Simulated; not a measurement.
# CdS (F-43m): Cd_S, q = −1

How does the lattice of CdS (F-43m) respond to Cd_S at charge −1, and which states lie at the filling edge? The model is a cell of 54 host atoms with 1 S taken out and 1 Cd put in.

Program: an electronic-structure code. Level of theory: plane-wave PAW DFT, r2SCAN; relaxation and single points of a defect supercell at fixed charge in a uniform background. Results are calculated unless marked as measured.

## 1. The starting structure

The cell holds 54 atoms: 28 Cd and 26 S. Its edges and angles: a = 12.471 Å, b = 12.471 Å, c = 12.471 Å, α = 60.0°, β = 60.0°, γ = 60.0°. It derives from CdS (space group F-43m). Nearest the centre at fractional (0.250, 0.583, 0.583): Cd10 at 0.00 Å, Cd35 at 2.55 Å, Cd17 at 2.55 Å, Cd29 at 2.55 Å, Cd33 at 2.55 Å, S12 at 4.16 Å, S16 at 4.16 Å, S26 at 4.16 Å. The cell carries charge −1.

Screening for the image-charge correction: ε∞ = 6.49, ε0 = 10.34, computed on the host (DFPT, PBEsol, on the r2SCAN cell), and a cell off the functional's own equilibrium shifts the ionic part.

The cell's shortest repeat is 12.5 Å.

The run is spin-polarised, with the moment locked to 1 μB.

## 2. Relaxing the atoms, r2SCAN

Each atom starts 0.05 Å or so off its site in a random direction: a symmetric start keeps its symmetry, and would miss off-centre moves and Jahn–Teller distortions. Forces are taken at one point at (¼, ¼, ¼). The cell holds 1 electron more than the neutral one, with a uniform background that keeps it neutral on the whole. The electron count is odd, so at least one spin is unpaired; this run locks the moment at 1 μB.

Input file qm1_M1.relax/input.yaml:

```yaml
crystal:
  lattice:
    - [0.0, 8.81802968, 8.81802968]
    - [8.81802968, 0.0, 8.81802968]
    - [8.81802968, 8.81802968, 0.0]
  atoms:
    - { symbol: Cd, position: [0.0, 0.0, 0.0] }
    - { symbol: S, position: [0.25, 0.25, 0.25] }
    - { symbol: Cd, position: [0.0, 0.0, 0.33333333] }
    - { symbol: S, position: [0.25, 0.25, 0.58333333] }
    - { symbol: Cd, position: [0.0, 0.0, 0.66666667] }
    - { symbol: S, position: [0.25, 0.25, 0.91666667] }
    - { symbol: Cd, position: [0.0, 0.33333333, 0.0] }
    - { symbol: S, position: [0.25, 0.58333333, 0.25] }
    - { symbol: Cd, position: [0.0, 0.33333333, 0.33333333] }
    - { symbol: Cd, position: [0.25, 0.58333333, 0.58333333] }
    - { symbol: Cd, position: [0.0, 0.33333333, 0.66666667] }
    - { symbol: S, position: [0.25, 0.58333333, 0.91666667] }
    - { symbol: Cd, position: [0.0, 0.66666667, 0.0] }
    - { symbol: S, position: [0.25, 0.91666667, 0.25] }
    - { symbol: Cd, position: [0.0, 0.66666667, 0.33333333] }
    - { symbol: S, position: [0.25, 0.91666667, 0.58333333] }
    - { symbol: Cd, position: [0.0, 0.66666667, 0.66666667] }
    - { symbol: S, position: [0.25, 0.91666667, 0.91666667] }
    - { symbol: Cd, position: [0.33333333, 0.0, 0.0] }
    - { symbol: S, position: [0.58333333, 0.25, 0.25] }
    - { symbol: Cd, position: [0.33333333, 0.0, 0.33333333] }
    - { symbol: S, position: [0.58333333, 0.25, 0.58333333] }
    - { symbol: Cd, position: [0.33333333, 0.0, 0.66666667] }
    - { symbol: S, position: [0.58333333, 0.25, 0.91666667] }
    - { symbol: Cd, position: [0.33333333, 0.33333333, 0.0] }
    - { symbol: S, position: [0.58333333, 0.58333333, 0.25] }
    - { symbol: Cd, position: [0.33333333, 0.33333333, 0.33333333] }
    - { symbol: S, position: [0.58333333, 0.58333333, 0.58333333] }
    - { symbol: Cd, position: [0.33333333, 0.33333333, 0.66666667] }
    - { symbol: S, position: [0.58333333, 0.58333333, 0.91666667] }
    - { symbol: Cd, position: [0.33333333, 0.66666667, 0.0] }
    - { symbol: S, position: [0.58333333, 0.91666667, 0.25] }
    - { symbol: Cd, position: [0.33333333, 0.66666667, 0.33333333] }
    - { symbol: S, position: [0.58333333, 0.91666667, 0.58333333] }
    - { symbol: Cd, position: [0.33333333, 0.66666667, 0.66666667] }
    - { symbol: S, position: [0.58333333, 0.91666667, 0.91666667] }
    - { symbol: Cd, position: [0.66666667, 0.0, 0.0] }
    - { symbol: S, position: [0.91666667, 0.25, 0.25] }
    - { symbol: Cd, position: [0.66666667, 0.0, 0.33333333] }
    - { symbol: S, position: [0.91666667, 0.25, 0.58333333] }
    - { symbol: Cd, position: [0.66666667, 0.0, 0.66666667] }
    - { symbol: S, position: [0.91666667, 0.25, 0.91666667] }
    - { symbol: Cd, position: [0.66666667, 0.33333333, 0.0] }
    - { symbol: S, position: [0.91666667, 0.58333333, 0.25] }
    - { symbol: Cd, position: [0.66666667, 0.33333333, 0.33333333] }
    - { symbol: S, position: [0.91666667, 0.58333333, 0.58333333] }
    - { symbol: Cd, position: [0.66666667, 0.33333333, 0.66666667] }
    - { symbol: S, position: [0.91666667, 0.58333333, 0.91666667] }
    - { symbol: Cd, position: [0.66666667, 0.66666667, 0.0] }
    - { symbol: S, position: [0.91666667, 0.91666667, 0.25] }
    - { symbol: Cd, position: [0.66666667, 0.66666667, 0.33333333] }
    - { symbol: S, position: [0.91666667, 0.91666667, 0.58333333] }
    - { symbol: Cd, position: [0.66666667, 0.66666667, 0.66666667] }
    - { symbol: S, position: [0.91666667, 0.91666667, 0.91666667] }
  host:
    repeats: [3, 3, 3]
    atoms:
      - { symbol: Cd, position: [0.0, 0.0, 0.0] }
      - { symbol: S, position: [0.75, 0.75, 0.75] }
total_charge: -1
basis:
  ecutwfc: 500
  xc_grid: 2
hamiltonian:
  xc: r2scan
  pseudopotentials: { kind: paw, paw: { folder: soft_1 } }
kpoints:
  mp_grid: { grid: [1, 1, 1], shift: [0.25, 0.25, 0.25] }
magnetization:
  spin_polarized: true
  initial_magnetization: 1
  spin_locking: { lock_magnetization: hard }
scf:
  occupations: { method: fixed }
  max_iter: 60
output:
  forces: true
  charged_corrections:
    epsilon: 6.49
    static_epsilon: 10.34
    defect_position: [0.25, 0.583333, 0.583333]
relax:
  f_tol: 0.02
  max_steps: 80
  random_displacement: { amplitude: 0.05, seed: 1304 }
checkpoint:
  write: "../qm1_M1.relax.run"
  compress: false
  write_wavefunctions: true
  write_every: 100000
```

Launch:

```console
> dft run input.yaml --threads 32 --pin off --max-ram 56524MiB --backend cuda --events-out ev --progress --plain --runs-dir out --max-vram 78GiB
```

Output:

```text
Warning: This run holds its total moment fixed (magnetization.spin_locking.lock_magnetization: hard) and mixes its density by anderson or broyden (scf.mixing.algorithm, typed or taken by auto). Slabs  [...]
Engine: dft, aarch64-unknown-linux-gnu
[...]
Pseudopotential: Cd, paw, valence charge 20, recommended cutoff 500 eV (meta_gga), soft_1/Cd.paw
Pseudopotential: S, paw, valence charge 6, recommended cutoff 500 eV (meta_gga), soft_1/S.paw
Functional definition: r2SCAN
[...]
Crystal: 54 atoms, lattice volume = 1371.338 Å³
Basis set: ecut = 500 eV, 34717 PW (Γ), exchange–correlation on 192×192×192 points (8 copies of the dense FFT grid, shifted against one another)
Bands: 431, of which v1, the nominal top of the filled ones, is band 359 counted from 1 (358 counted from 0)
[...]
SCF 1 converged in 15 iterations: F = -255089.912241 eV  dr2 = 3.44e-6
[...]
relax step   1: F+E_penalty+E_count = -255089.91224080 eV  Δ(F+E_penalty+E_count) = +0.000e0 eV  max|allowed force component| = 1.199e0 eV/Å  Δτ_max = 0.0000 Å  (15 SCF iters, dr2 threshold 1.00e-5 eV [...]
[... the SCF cycles and remarks between the steps are left out from here to the last step ...]
relax step   9: F+E_penalty+E_count = -255091.10735382 eV  Δ(F+E_penalty+E_count) = -1.602e-2 eV  max|allowed force component| = 4.037e-1 eV/Å  Δτ_max = 0.1996 Å  (7 SCF iters, dr2 threshold 1.00e-4 e [...]
relax step  11: F+E_penalty+E_count = -255091.15949420 eV  Δ(F+E_penalty+E_count) = -1.244e-2 eV  max|allowed force component| = 5.973e-2 eV/Å  Δτ_max = 0.0871 Å  (12 SCF iters, accepted)
[...]
relax step  19: F+E_penalty+E_count = -255091.17743467 eV  Δ(F+E_penalty+E_count) = +9.226e-4 eV  max|allowed force component| = 7.476e-2 eV/Å  Δτ_max = 0.0362 Å  (10 SCF iters, rejected (line search) [...]
[...]
SCF converged after 2 iterations
[...]
--- Relaxed structure (20 steps of the walk, 18 accepted, 0 SCFs on fresh bases) ---
[...]
```

It took 28 s on 1 × NVIDIA GB200 with 32 threads of Arm Neoverse V2, shared host; peak memory 3.3 GiB.

Step by step:

```
step  energy less that of the first step (eV)  largest force component (eV/Å)
   1                                   0.0000                          1.1986
   2                                  -0.9743                          0.2581
   3                                  -1.0464                          0.3139
   4                                  -1.0809                          0.0518
   5                                  -1.0859                          0.0269
   6                                  -1.1024                          0.1086
   7                                  -1.1440                          0.2010
   8                                  -1.1791                          0.3659
   9                                  -1.1951                          0.4037
  10                                  -1.2348                          0.0762
  11                                  -1.2473                          0.0597
  12                                  -1.2447                          0.0871
  13                                  -1.2528                          0.0174
  14                                  -1.2550                          0.0372
  15                                  -1.2575                          0.0504
  16                                  -1.2597                          0.0586
  17                                  -1.2641                          0.0265
  18                                  -1.2661                          0.0210
  19                                  -1.2652                          0.0748
  20                                  -1.2666                          0.0086
```

Relaxation steps 12, 19 were tried and not accepted.

The atoms that moved most (Å, from the sites as typed, ahead of the random displacement, the mean shift of all atoms taken out):

```
atom      dx      dy      dz  length
Cd29  -0.500  -0.395   0.342   0.723
Cd33  -0.499   0.341  -0.395   0.722
Cd35   0.547  -0.026  -0.026   0.548
Cd17   0.496  -0.023  -0.023   0.498
 S14  -0.262   0.191  -0.204   0.383
  S6  -0.262  -0.204   0.191   0.383
Cd27  -0.245  -0.126  -0.125   0.303
  S2  -0.235  -0.106  -0.105   0.278
```

The largest force component ends at 0.0086 eV/Å, within the tolerance of 0.02 eV/Å. The energy fell by 1.27 eV, counted from the randomly displaced start.

Neighbours of Cd10 at the end:

```
atom  distance (Å)
Cd35         2.662
Cd29         2.729
Cd33         2.730
Cd17         2.733
  S6         3.913
 S14         3.915
 S28         3.971
 S46         4.020
```

## 3. Single point on the relaxed structure

Defect states can disperse in a cell of this size, so the energy is taken again at a 2×2×2 shifted mesh, on the relaxed structure. This run also reports how far each state near the gap is spread, and the spin density at the nuclei.

The sampling is now a 2×2×2 shifted mesh.

Input file qm1_M1.point/input.yaml:

```yaml
crystal:
  checkpoint: "../qm1_M1.relax.run"
  host: checkpoint
total_charge: -1
basis:
  ecutwfc: 500
  xc_grid: 2
hamiltonian:
  xc: r2scan
  pseudopotentials: { kind: paw, paw: { folder: soft_1 } }
kpoints:
  mp_grid: { grid: [2, 2, 2], shift: [0.5, 0.5, 0.5] }
magnetization:
  spin_polarized: true
  initial_magnetization: 1
  spin_locking: { lock_magnetization: hard }
scf:
  occupations: { method: fermi_dirac, width: 0.01 }
  max_iter: 60
output:
  forces: true
  eigenvalues: true
  charged_corrections:
    epsilon: 6.49
    static_epsilon: 10.34
    defect_position: [0.25, 0.583333, 0.583333]
  eigenstates: { localisation: true }
  populations: true
  efg: {}
checkpoint:
  read: "../qm1_M1.relax.run"
  write: "../qm1_M1.point.run"
  compress: false
  write_wavefunctions: false
  write_every: 100000
```

Output:

```text
[...]
crystal.checkpoint: the structure is that of <dir>, a `relax` run, at its step 20: its result, under r2scan at a charge of -1 e; 54 atoms read, 0 with a starting moment; crystal.structure_sha256 for t [...]
Cd: output.efg is read without spin–orbit coupling, which moves field gradients at and beside such atoms by some per cent and up to a factor of two; PAW files take it under magnetization.noncollinear  [...]
[...]
Crystal: 54 atoms, lattice volume = 1371.338 Å³
Basis set: ecut = 500 eV, 34717 PW (Γ), exchange–correlation on 192×192×192 points (8 copies of the dense FFT grid, shifted against one another)
[...]
k-points: 4 of 8 (time reversal used)
[...]
SCF iter   1: F=—  HF=-255092.560419 eV  |F-HF|=—  |Δ(HF+E_count)|=         —  Δρ=1.23e-3 (↑1.23e-3 ↓8.26e-4)  dr2=2.31e-1  dr2_τ=5.79e-4  dr2_m=4.52e-3  M=1.000 μB ∫|m|=1.059 μB  β_m=1.20  ethr=3.28e [...]
[...]
SCF 1 converged in 14 iterations: F = -255092.543237 eV  dr2 = 6.38e-9
[...]
SCF converged after 14 iterations
[...]
--- Löwdin populations: 54 sites ---
[...]
spilling = 0.008059 (of n_electrons = 717.000000)
[...]
```

Wall time 12 s (1 × NVIDIA GB200 with 32 threads); peak memory 3.9 GiB.

Under r2SCAN at a 2×2×2 shifted mesh the largest force component on this structure is 0.19 eV/Å, so it isn't at rest in these settings.

States next to the filling edge at the first k-point, on the run's own zero (eigenstates.tsv). The participation number counts the atoms that a state is spread over, of 54; bands count from 0.

```
spin  band  energy (eV)  occupation  participation  largest share on  share
down   352        6.013        1.00           33.8               S14   0.06
down   353        6.025        1.00           32.5               S38   0.06
down   354        6.060        1.00           35.5              Cd10   0.06
down   355        6.304        1.00           34.5               S54   0.04
down   356        6.306        1.00           34.1               S24   0.04
down   357        8.016        1.00           11.7              Cd10   0.19
down   358        8.533        0.00           50.1              Cd10   0.04
down   359        9.177        0.00           12.8              Cd10   0.18
down   360        9.505        0.00           11.0              Cd10   0.20
down   361        9.743        0.00           44.5              Cd39   0.04
down   362        9.895        0.00           33.7              Cd19   0.10
  up   353        6.013        1.00           32.6               S38   0.06
  up   354        6.033        1.00           35.8               S36   0.05
  up   355        6.292        1.00           34.3               S54   0.04
  up   356        6.295        1.00           34.1               S24   0.04
  up   357        7.921        1.00           11.5              Cd10   0.19
  up   358        8.491        1.00           46.5              Cd10   0.05
  up   359        8.961        0.00           12.0              Cd10   0.20
  up   360        9.391        0.00            9.9              Cd10   0.22
  up   361        9.706        0.00           45.6              Cd39   0.04
  up   362        9.861        0.00           32.1              Cd19   0.11
  up   363       10.010        0.00           41.7              Cd45   0.05
```

The largest moments in the atoms' spheres: Cd10 0.04, Cd35 0.03, Cd17 0.02, S28 0.02, S46 0.02, S12 0.02 μB.

Isotropic hyperfine couplings from the contact spin densities (Fermi contact term with core polarisation, no dipolar part), the largest:

```
atom  isotope  distance from the centre (Å)  contact spin density (e/Å³)  A (MHz)
Cd35    111Cd                          2.87                         6.60   -931.8
Cd17    111Cd                          2.89                         5.82   -821.6
Cd19    111Cd                          6.37                         2.99   -422.2
Cd53    111Cd                          6.39                         2.79   -393.6
Cd33    111Cd                          2.51                         2.59   -365.0
Cd29    111Cd                          2.50                         2.58   -364.3
Cd41    111Cd                          6.35                         1.04   -147.3
Cd49    111Cd                          6.36                         1.04   -147.2
Cd51    111Cd                          4.78                        0.948   -133.8
Cd47    111Cd                          4.78                        0.948   -133.8
```

From the caveats of place-levels on the r2SCAN run of this state at a 2×2×2 shifted mesh, each cut to its opening words:

- charge −1 (1 μB): how wide its charge is, is not read beside other atoms or cores, and a band state would take no correction
- charge −1 (1 μB): a band-filling correction moves a carrier to the host's band edge, which changes its energy by -0.573 eV
- charge −1 (1 μB): the host's ions (past the first shell or, of a walk that freed a part, those that it held) aren't shown at rest: they stand up to 0.390 Å off their sites, 1.20 [...]
- charge −1 (1 μB): its moments are held at its close (magnetization.spin_locking), by a field of 0.103 eV a Bohr magneton, and its energy and levels are of the state that this [...]
- charge −1 (1 μB): flagged: stability check not made

## 4. Summary of results

```
charge                                                                 : −1
total moment                                                           : 1.00 μB, locked in the input
energy gained in the first finished relaxation of this state as set up : 1.27 eV, from the randomly displaced start
largest displacement from the ideal sites                              : 0.72 Å
neighbours of Cd10                                                     : Cd 2.66, Cd 2.73, Cd 2.73, Cd 2.73, S 3.91, S 3.92, S 3.97 Å
move of Cd10 off its site                                              : 0.27 Å
states at the filling edge                                             : highest filled above lowest empty
```

**Reading.** At charge −1 the cell relaxes by 1.27 eV from its start (a figure that depends in part on that start) in its first finished relaxation; after the last one (r2SCAN) atoms stand up to 0.72 Å from the ideal sites. place-levels (r2SCAN) holds charge −1 at 1 μB, and puts (0/−1) at 1.69 eV (with band filling) (no change of the lowest state) and (−1/−2) at 1.54 eV (with band filling) (no change of the lowest state) above the valence top, with a gap of 1.54 eV. The energy fell by 1.267 eV from the randomly displaced start; against the sites as typed, Cd29 ends farthest off, by 0.72 Å, once the mean shift is taken out. Against a neutral run at the same places, place-levels reads the difference in charge as wide (2.23 Å where it is widest against the cell, wide from 1.76 Å); the carrier so read can be that of either run. Under r2SCAN at a 2×2×2 shifted mesh, the highest filled level lies above the lowest empty one, over k-points or spin channels, under a smearing of 0.01 eV. Under r2SCAN at a 2×2×2 shifted mesh, the place-levels run that reads this state adds a band-filling term of -0.57 eV, which it does where it finds carriers beyond a band edge of the host. Under r2SCAN the spin or a carrier reads as spread out; as far as it is, those hyperfine couplings shrink as the cell grows and aren't those of a centre alone. Limits: r2SCAN makes the gap too small and tends to spread out bound carriers; spin–orbit coupling, which can matter with heavy atoms, is left out; force components of up to 0.19 eV/Å remain in a run at the final settings.

[Logs are printed without paths, hosts, clocks, repeated set-up lines and the standing remarks that a program may print on its own settings, such as how far it seeks lower states.]

[Hosts, paths, dates, database ids (printed as entryN), source tags and the programs' standing remarks are cut or masked in the printed files.]

[A defect's name tells the site on which it was built; relaxed atoms can leave that site.]

[For some hosts the program warned that the k-mesh of the response run may be too coarse for force constants and the static dielectric constant; such warnings are not shown here.]
